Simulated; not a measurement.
**Charge state 0 of V_F (site 2) in SnF4 (I4/mmm)**

One charge state (0) of a vacancy in SnF4 (I4/mmm), run in a cell of 40 host atoms with 1 F taken out.

Program: an electronic-structure code. Level of theory: plane-wave PAW DFT, LDA and PBE0 form with 0.391 exact exchange; relaxation and single points of a defect supercell. Results are calculated unless marked as measured.

This is a report of a sequence of runs, with most program output left out.

**1. Set-up**

The cell holds 39 atoms: 8 Sn and 31 F. Its edges and angles: a = 9.486 Å, b = 9.486 Å, c = 9.486 Å, α = 129.6°, β = 129.6°, γ = 74.1°. It derives from SnF4 (space group I4/mmm). Nearest the centre at fractional (0.250, 0.500, 0.250): Sn35 at 2.02 Å, Sn11 at 2.02 Å, F39 at 2.76 Å, F7 at 2.76 Å, F21 at 2.76 Å, F14 at 2.76 Å, F16 at 2.78 Å, F5 at 2.78 Å.

As a file:

```xyz
39
Lattice="-4.0413 4.0413 7.5705 4.0413 -4.0413 7.5705 4.0413 4.0413 -7.5705" Properties=species:S:1:pos:R:3 pbc="T T T"
Sn    0.0000    0.0000    0.0000
F     0.0000    0.0000    5.6882
F     0.0000    2.0207    0.0000
F     2.0207    0.0000    0.0000
F     0.0000    0.0000    1.8823
Sn    2.0207    2.0207   -3.7853
F     2.0207    2.0207    1.9029
F     2.0207    4.0413   -3.7853
F     4.0413    2.0207   -3.7853
F     2.0207    2.0207   -1.9029
Sn    2.0207   -2.0207    3.7853
F     2.0207   -2.0207    9.4735
F     4.0413   -2.0207    3.7853
F     2.0207   -2.0207    5.6676
Sn    4.0413    0.0000    0.0000
F     4.0413    0.0000    5.6882
F     4.0413    2.0207    0.0000
F     6.0620    0.0000    0.0000
F     4.0413    0.0000    1.8823
Sn   -2.0207    2.0207    3.7853
F    -2.0207    2.0207    9.4735
F    -2.0207    4.0413    3.7853
F     0.0000    2.0207    3.7853
F    -2.0207    2.0207    5.6676
Sn    0.0000    4.0413    0.0000
F     0.0000    4.0413    5.6882
F     0.0000    6.0620    0.0000
F     2.0207    4.0413    0.0000
F     0.0000    4.0413    1.8823
Sn    0.0000    0.0000    7.5705
F     0.0000    0.0000   13.2587
F     0.0000    2.0207    7.5705
F     2.0207    0.0000    7.5705
F     0.0000    0.0000    9.4529
Sn    2.0207    2.0207    3.7853
F     2.0207    2.0207    9.4735
F     2.0207    4.0413    3.7853
F     4.0413    2.0207    3.7853
F     2.0207    2.0207    5.6676
```

Known beforehand: the electronic dielectric constant, 2.56, and the static one, (12.48, 12.48, 4.33), computed on the host (DFPT, PBEsol).

The cell's shortest repeat is 8.1 Å.

Spin is on, and the cell's moment is fixed at 1 μB.

**2. The atoms on their starting sites, LDA**

The electron count is odd, so at least one spin is unpaired; this run locks the moment at 1 μB.

The input, q0_M1.ideal/input.yaml:

```yaml
crystal:
  lattice:
    - [-2.02066583, 2.02066583, 3.78527086]
    - [2.02066583, -2.02066583, 3.78527086]
    - [2.02066583, 2.02066583, -3.78527086]
  atoms:
    - { symbol: Sn, position: [0.0, 0.0, 0.0] }
    - { symbol: F, position: [0.75136, 0.75136, 0.0] }
    - { symbol: F, position: [0.5, 0.0, 0.5] }
    - { symbol: F, position: [0.0, 0.5, 0.5] }
    - { symbol: F, position: [0.24864, 0.24864, 0.0] }
  supercell: [2, 2, 2]
  defects: [{ vacancy: 12 }]
basis:
  ecutwfc: 420
  xc_grid: 2
hamiltonian:
  xc: lda
kpoints:
  mp_grid: { grid: [1, 1, 1] }
magnetization:
  spin_polarized: true
  initial_magnetization: 1
  spin_locking: { lock_magnetization: hard }
scf:
  occupations: { method: fermi_dirac, width: 0.01 }
  max_iter: 60
output:
  forces: true
  charged_corrections:
    epsilon: 2.56
    static_epsilon: [12.48, 12.48, 4.33]
    defect_position: [0.25, 0.5, 0.25]
  eigenvalues: true
checkpoint:
  write: "../q0_M1.ideal.run"
  compress: false
  write_wavefunctions: false
  write_every: 100000
```

Launch:

```console
$ dft run input.yaml --threads 4 --pin off --max-ram 9420MiB --backend cpu --events-out ev --progress --plain --runs-dir out
```

Run time: 7 s. Hardware: 4 threads of Arm Neoverse V1, shared host; peak memory 0.88 GiB; 27 s of CPU time.

The largest moments in the atoms' spheres: F21 0.05, F7 0.05, F39 0.05, F14 0.05, Sn35 0.03, Sn11 0.03 μB.

**3. Geometry**

Each atom starts 0.05 Å or so off its site in a random direction: a symmetric start keeps its symmetry, and would miss off-centre moves and Jahn–Teller distortions.

q0_M1.relax/input.yaml, as its differences from q0_M1.ideal/input.yaml of step 2:

```diff
@@ -25,3 +25,3 @@
 scf:
-  occupations: { method: fermi_dirac, width: 0.01 }
+  occupations: { method: fixed }
   max_iter: 60
@@ -33,7 +33,10 @@
     defect_position: [0.25, 0.5, 0.25]
-  eigenvalues: true
+relax:
+  f_tol: 0.02
+  max_steps: 60
+  random_displacement: { amplitude: 0.05, seed: 12 }
 checkpoint:
-  write: "../q0_M1.ideal.run"
+  write: "../q0_M1.relax.run"
   compress: false
-  write_wavefunctions: false
+  write_wavefunctions: true
   write_every: 100000
```

Run time: 56 s. Hardware: 4 threads; peak memory 0.91 GiB.

Step by step:

| step | energy less that of the first step (eV) | largest force component (eV/Å) |
| --- | --- | --- |
| 1 | 0.0000 | 2.0677 |
| 2 | -0.6190 | 0.5845 |
| 3 | -0.7092 | 0.2347 |
| 4 | -0.7153 | 0.0522 |
| 5 | -0.7143 | 0.1932 |
| 6 | -0.7201 | 0.0398 |
| 7 | -0.7278 | 0.1329 |
| 8 | -0.7334 | 0.2211 |
| 9 | -0.7311 | 0.1167 |
| 10 | -0.7432 | 0.0885 |
| 11 | -0.7442 | 0.2053 |
| 12 | -0.7471 | 0.0742 |
| 13 | -0.7478 | 0.0126 |
| 14 | -0.7478 | 0.0126 |

Relaxation steps 5, 9 were tried and not accepted.

The atoms that moved most (Å, from the sites as typed, ahead of the random displacement, the mean shift of all atoms taken out):

| atom | dx | dy | dz | length |
| --- | --- | --- | --- | --- |
| Sn11 | 0.000 | -0.351 | 0.003 | 0.351 |
| Sn35 | 0.000 | -0.313 | 0.006 | 0.313 |
| F37 | 0.000 | -0.265 | -0.002 | 0.265 |
| F21 | 0.000 | 0.155 | 0.071 | 0.171 |
| F14 | 0.000 | 0.151 | -0.065 | 0.164 |
| F7 | 0.000 | -0.152 | -0.024 | 0.153 |
| F39 | 0.000 | -0.137 | 0.035 | 0.142 |
| F31 | -0.092 | 0.086 | 0.021 | 0.128 |

The relaxed structure:

```xyz
39
Lattice="-4.0413 4.0413 7.5705 4.0413 -4.0413 7.5705 4.0413 4.0413 -7.5705" Properties=species:S:1:pos:R:3 pbc="T T T"
Sn    0.0049    0.0700    0.0317
F     0.0743    0.0439    5.6389
F    -0.0001    2.0883    0.0071
F     2.0225    0.0059   -0.0712
F     0.0661    0.0409    1.9272
Sn    2.0232    2.0050   -3.7879
F     2.0229    1.8779    1.8777
F     2.0228    4.0231   -3.7874
F     4.0669    2.0145   -3.7867
F     2.0230    2.0427   -1.9001
Sn    2.0232   -2.3632    3.7867
F     2.0230   -2.0212    9.4605
F     4.0207   -2.0269    3.7839
F     2.0229   -1.8608    5.6017
Sn    4.0401    0.0700    0.0318
F     3.9710    0.0439    5.6387
F     4.0455    2.0884    0.0072
F     6.0639    0.0385    0.0594
F     3.9792    0.0410    1.9273
Sn   -2.0182    2.0043    3.7831
F    -2.0185    2.1847    9.5432
F    -2.0183    4.0385    3.7839
F    -0.0088    2.0392    3.7843
F    -2.0184    2.0177    5.6764
Sn   -0.0014    4.1115   -0.0359
F     0.0936    4.1362    5.7082
F     0.0086    6.1292   -0.0102
F     2.0225    4.0779   -0.0662
F     0.0939    4.1347    1.8580
Sn    0.0051    0.0701    7.5347
F    -0.0899    0.0950   13.2786
F    -0.0045    2.0879    7.5605
F     2.0225    0.0045    7.6386
F    -0.0902    0.0934    9.4286
Sn    2.0232    1.7169    3.7902
F     2.0230    2.0395    9.4653
F     2.0227    3.7855    3.7819
F     4.0550    2.0397    3.7843
F     2.0229    1.8921    5.7013
```

The largest force component ends at 0.0126 eV/Å, within the tolerance of 0.02 eV/Å. The energy fell by 0.75 eV, counted from the randomly displaced start.

The atoms nearest to the centre after the run:

| atom | distance (Å) |
| --- | --- |
| Sn35 | 1.717 |
| Sn11 | 2.363 |
| F21 | 2.595 |
| F14 | 2.600 |
| F7 | 2.677 |
| F2 | 2.688 |
| F16 | 2.691 |
| F39 | 2.693 |
| F5 | 2.697 |
| F19 | 2.700 |

**4. Levels and charges at this geometry**

The energy is taken again at one point at (¼, ¼, ¼), on the same structure. This run also reports how far each state near the gap is spread, and the spin density at the nuclei.

The sampling is now one point at (¼, ¼, ¼).

The input, q0_M1.quarter/input.yaml:

```yaml
crystal:
  checkpoint: "../q0_M1.relax.run"
  host: checkpoint
basis:
  ecutwfc: 420
  xc_grid: 2
hamiltonian:
  xc: lda
kpoints:
  mp_grid: { grid: [1, 1, 1], shift: [0.25, 0.25, 0.25] }
magnetization:
  spin_polarized: true
  initial_magnetization: 1
  spin_locking: { lock_magnetization: hard }
scf:
  occupations: { method: fixed }
  max_iter: 60
output:
  forces: true
  charged_corrections:
    epsilon: 2.56
    static_epsilon: [12.48, 12.48, 4.33]
    defect_position: [0.25, 0.5, 0.25]
  eigenvalues: true
  eigenstates: { localisation: true }
  populations: true
  efg: {}
  write_density: true
  write_potential: true
  volumetric_format: npy
checkpoint:
  write: "../q0_M1.quarter.run"
  compress: false
  write_wavefunctions: false
  write_every: 100000
```

Wall time 22 s (4 threads); peak memory 1.3 GiB; 86 s of CPU time.

Under LDA at one point at (¼, ¼, ¼) the largest force component on this structure is 1.48 eV/Å, so it isn't at rest in these settings.

From eigenstates.tsv, first k-point; energies on the run's zero. The participation number counts the atoms that a state is spread over, of 39; bands count from 0.

| spin | band | energy (eV) | occupation | participation | largest share on | share |
| --- | --- | --- | --- | --- | --- | --- |
| down | 158 | 2.580 | 1.00 | 9.3 | F12 | 0.20 |
| down | 159 | 2.584 | 1.00 | 9.9 | F12 | 0.18 |
| down | 160 | 2.840 | 1.00 | 5.7 | F39 | 0.30 |
| down | 161 | 2.884 | 1.00 | 4.9 | F39 | 0.34 |
| down | 162 | 2.979 | 1.00 | 4.1 | F7 | 0.36 |
| down | 163 | 2.997 | 1.00 | 3.8 | F7 | 0.39 |
| down | 164 | 6.779 | 0.00 | 7.4 | Sn35 | 0.31 |
| down | 165 | 7.133 | 0.00 | 9.1 | Sn11 | 0.25 |
| down | 166 | 7.735 | 0.00 | 18.3 | Sn6 | 0.16 |
| down | 167 | 7.840 | 0.00 | 24.1 | Sn25 | 0.07 |
| down | 168 | 8.049 | 0.00 | 18.8 | Sn1 | 0.09 |
| up | 159 | 2.577 | 1.00 | 9.8 | F12 | 0.18 |
| up | 160 | 2.753 | 1.00 | 6.8 | F39 | 0.26 |
| up | 161 | 2.803 | 1.00 | 5.4 | F39 | 0.32 |
| up | 162 | 2.878 | 1.00 | 4.8 | F7 | 0.33 |
| up | 163 | 2.905 | 1.00 | 4.2 | F7 | 0.37 |
| up | 164 | 6.204 | 1.00 | 5.1 | Sn35 | 0.39 |
| up | 165 | 7.029 | 0.00 | 7.1 | Sn11 | 0.30 |
| up | 166 | 7.727 | 0.00 | 18.7 | Sn6 | 0.16 |
| up | 167 | 7.827 | 0.00 | 24.5 | Sn20 | 0.07 |
| up | 168 | 8.035 | 0.00 | 17.8 | Sn1 | 0.09 |
| up | 169 | 8.039 | 0.00 | 18.6 | Sn15 | 0.09 |

Under LDA at one point at (¼, ¼, ¼), the highest filled state is spin up, spread over 5 of 39 atoms, and the lowest empty one, 0.57 eV above it, is spin down, spread over 7 of 39 atoms.

Löwdin populations of the atoms near the centre, and their excess over far atoms of the same element, which can also hold differences between inequivalent host sites (the log counts sites from 0):

| atom | distance from the centre (Å) | electrons | excess |
| --- | --- | --- | --- |
| Sn35 | 1.72 | 12.407 | 0.411 |
| Sn11 | 2.36 | 12.050 | 0.055 |
| F21 | 2.59 | 7.447 | -0.012 |
| F14 | 2.60 | 7.447 | -0.012 |
| F7 | 2.68 | 7.478 | 0.020 |
| F2 | 2.69 | 7.462 | 0.003 |
| F16 | 2.69 | 7.462 | 0.003 |
| F39 | 2.69 | 7.478 | 0.020 |

The largest moments in the atoms' spheres: F7 0.11, F39 0.11, Sn35 0.08, F38 0.03, F23 0.03, F14 0.02 μB.

Isotropic hyperfine couplings from the contact spin densities (Fermi contact term with core polarisation, no dipolar part), the largest:

| atom | isotope | distance from the centre (Å) | contact spin density (e/Å³) | A (MHz) |
| --- | --- | --- | --- | --- |
| Sn35 | 119Sn | 1.72 | 56.0 | -13911.9 |
| Sn11 | 119Sn | 2.36 | 4.82 | -1197.3 |
| F38 | 19F | 2.88 | 0.621 | 387.2 |
| F23 | 19F | 2.88 | 0.621 | 387.1 |
| F7 | 19F | 2.68 | 0.601 | 374.4 |
| F39 | 19F | 2.69 | 0.600 | 374.4 |
| Sn25 | 119Sn | 4.26 | 0.723 | -179.5 |
| Sn30 | 119Sn | 4.26 | 0.720 | -178.8 |
| Sn15 | 119Sn | 4.26 | 0.689 | -171.1 |
| Sn1 | 119Sn | 4.26 | 0.686 | -170.4 |

Spin density in the ac plane at fractional y = 0.500, through the centre, with atoms of Sn and F within 0.45 Å of it.

Ten even steps from '0' (-0.06 e/Å³) to '9' (0.15 e/Å³), each cell a mean:
```
333333333333333333333333322
333333333333333333333333323
333333333333333333333333333
333333333333333333333333333
333333333333333333333333333
333333333333333333333333333
333333333333333333333333333
333333333333333333433333333
333333333333333333333333333
333333333333333333333333333
333333333323333333333333333
333333333334422333333333333
333333333453003333333333333
333333334651044333333333333
333333347864543333333333333
333333468997533333333333333
333334568875333333333333333
333334566543333333333333333
333344454433333333333333333
333344443333333333333333333
333443333333333333333333333
334433333333333333333333333
333333333333333333333333333
333333333333333333333333333
```
Columns run along a (9.5 Å), rows up along c (9.5 Å). Atoms in or near the plane, at fractional coordinates: Sn at (0.96, 0.96), Sn at (0.01, 0.51), F at (0.26, 0.76), Sn at (0.51, 0.01), F at (0.76, 0.26), Sn at (0.46, 0.46), F at (0.72, 0.72).

Electrostatic potential energy in the ac plane at fractional y = 0.500, through the centre, with atoms of Sn and F within 0.45 Å of it. With pseudopotentials it is smooth inside the atoms' cores, unlike the true potential.

Values in eV, 13 rows by 16 columns, each cell a mean:
```
  1   0  10  12  11   4 -11  12   2  -2   9  11   9  -3   6  27
  0   9  12  12   6  -2  -7  -5   4   9  11  11   5 -11  -2  -4
 11  12  11  -2 -28 -17   7  10  12  12  11  -2 -18  -4  -1   6
 11   9   4 -29 -21   7  12  12  12  11  -6 -32 -20   8  10  11
  0  -7  -5   0  10  12  12  10   6   3 -14 -10   9  12  11   8
 10   2  -7   8  12  11   6  -4  -7 -10   4  10  12  11   6  -5
 23  -5   4  11  12   5  -4  21  14  -6   8  12  12   8  -7  16
 -5   5  10  12   8  -6   8  13  -4   6  11  12  10   3 -12  -5
  9  11  12  11   6  -5  -7  -1   8  11  12   9 -10 -13   1   4
 12  12  11  10   8   7   9  11  12  11   9 -21 -32  -5  10  11
 10   8   8   9  10  11  12  10   7   2  -2 -17  -1  11  12  11
 -4  -3   5  10  12  12   9   0  -5  -8  -7   7  11  12   9   4
  2 -10   6  11  12   9  -2   5  27   0   0  10  12   9  -3   1
```
Columns run along a (9.5 Å; values clipped at the 3rd and 97th percentile), rows up along c (9.5 Å). Atoms in or near the plane, at fractional coordinates: Sn at (0.96, 0.96), Sn at (0.01, 0.51), F at (0.26, 0.76), Sn at (0.51, 0.01), F at (0.76, 0.26), Sn at (0.46, 0.46), F at (0.72, 0.72).

Valence density in the ac plane at fractional y = 0.500, through the centre, with atoms of Sn and F within 0.45 Å of it. It is the smooth field of the valence electrons, not physical close to the nuclei.

Values in e/Å³, 13 rows by 16 columns, each cell a mean:
```
 4  1  0  0  0  0  1  6  4  1  0  0  0  0  5 12
 0  0  0  0  0  1  1  1  0  0  0  0  0  1  3  2
 0  0  0  2  7  3  0  0  0  0  0  1  3  1  0  0
 0  0  1  5  6  1  0  0  0  0  2 10  4  0  0  0
 0  1  1  1  0  0  0  0  0  0  2  2  0  0  0  0
 6  4  0  0  0  0  0  1  2  1  0  0  0  0  1  1
11  2  0  0  0  0  2 10  6  1  0  0  0  0  1  7
 1  0  0  0  0  1  5  7  1  0  0  0  0  0  1  2
 0  0  0  0  0  0  1  0  0  0  0  0  2  2  0  0
 0  0  0  0  0  0  0  0  0  0  0  5 10  2  0  0
 0  0  0  0  0  0  0  0  0  0  1  3  1  0  0  0
 0  0  0  0  0  0  0  1  2  2  1  0  0  0  0  0
 4  1  0  0  0  0  0  5 12  3  0  0  0  0  1  3
```
Columns run along a (9.5 Å), rows up along c (9.5 Å). Atoms in or near the plane, at fractional coordinates: Sn at (0.96, 0.96), Sn at (0.01, 0.51), F at (0.26, 0.76), Sn at (0.51, 0.01), F at (0.76, 0.26), Sn at (0.46, 0.46), F at (0.72, 0.72).

**5. Single point**

Defect states can disperse in a cell of this size, so the energy is taken again at a 2×2×2 shifted mesh, on the relaxed structure.

The sampling is now a 2×2×2 shifted mesh.

The input, q0_M1.mesh/input.yaml:

```yaml
crystal:
  checkpoint: "../q0_M1.relax.run"
  host: checkpoint
basis:
  ecutwfc: 420
  xc_grid: 2
hamiltonian:
  xc: lda
kpoints:
  mp_grid: { grid: [2, 2, 2], shift: [0.5, 0.5, 0.5] }
magnetization:
  spin_polarized: true
  initial_magnetization: 1
  spin_locking: { lock_magnetization: hard }
scf:
  occupations: { method: fixed }
  max_iter: 60
output:
  forces: true
  charged_corrections:
    epsilon: 2.56
    static_epsilon: [12.48, 12.48, 4.33]
    defect_position: [0.25, 0.5, 0.25]
  eigenvalues: true
checkpoint:
  write: "../q0_M1.mesh.run"
  compress: false
  write_wavefunctions: false
  write_every: 100000
```

Run time: 63 s. Hardware: 4 threads; peak memory 2.3 GiB; 4.2 min of CPU time.

Under LDA at a 2×2×2 shifted mesh the largest force component on this structure is 0.84 eV/Å, so it isn't at rest in these settings.

The largest moments in the atoms' spheres: F7 0.10, F39 0.10, Sn35 0.07, F38 0.02, F23 0.02, F21 0.02 μB.

**6. Single point on the relaxed structure**

The energy is taken again at a 2×2×2 Γ-centred mesh, on the same structure.

The sampling is now a 2×2×2 Γ-centred mesh.

q0_M1.mesh0/input.yaml, as its differences from q0_M1.mesh/input.yaml of step 5:

```diff
@@ -9,3 +9,3 @@
 kpoints:
-  mp_grid: { grid: [2, 2, 2], shift: [0.5, 0.5, 0.5] }
+  mp_grid: { grid: [2, 2, 2] }
 magnetization:
@@ -25,3 +25,3 @@
 checkpoint:
-  write: "../q0_M1.mesh.run"
+  write: "../q0_M1.mesh0.run"
   compress: false
```

It took 53 s on 4 threads; peak memory 2.6 GiB; 3.5 min of CPU time.

Under LDA at a 2×2×2 Γ-centred mesh the largest force component on this structure is 0.90 eV/Å, so it isn't at rest in these settings.

The largest moments in the atoms' spheres: F7 0.11, F39 0.10, Sn35 0.07, F38 0.02, F23 0.02, F21 0.02 μB.

(Part 1 of 2 ends here.)

[Logs are printed without paths, hosts, clocks, repeated set-up lines and the standing remarks that a program may print on its own settings, such as how far it seeks lower states.]

[Hosts, paths, dates, database ids (printed as entryN), source tags and the programs' standing remarks are cut or masked in the printed files.]

[A defect's name tells the site on which it was built; relaxed atoms can leave that site.]

[For some hosts the program warned that the k-mesh of the response run may be too coarse for force constants and the static dielectric constant; such warnings are not shown here.]
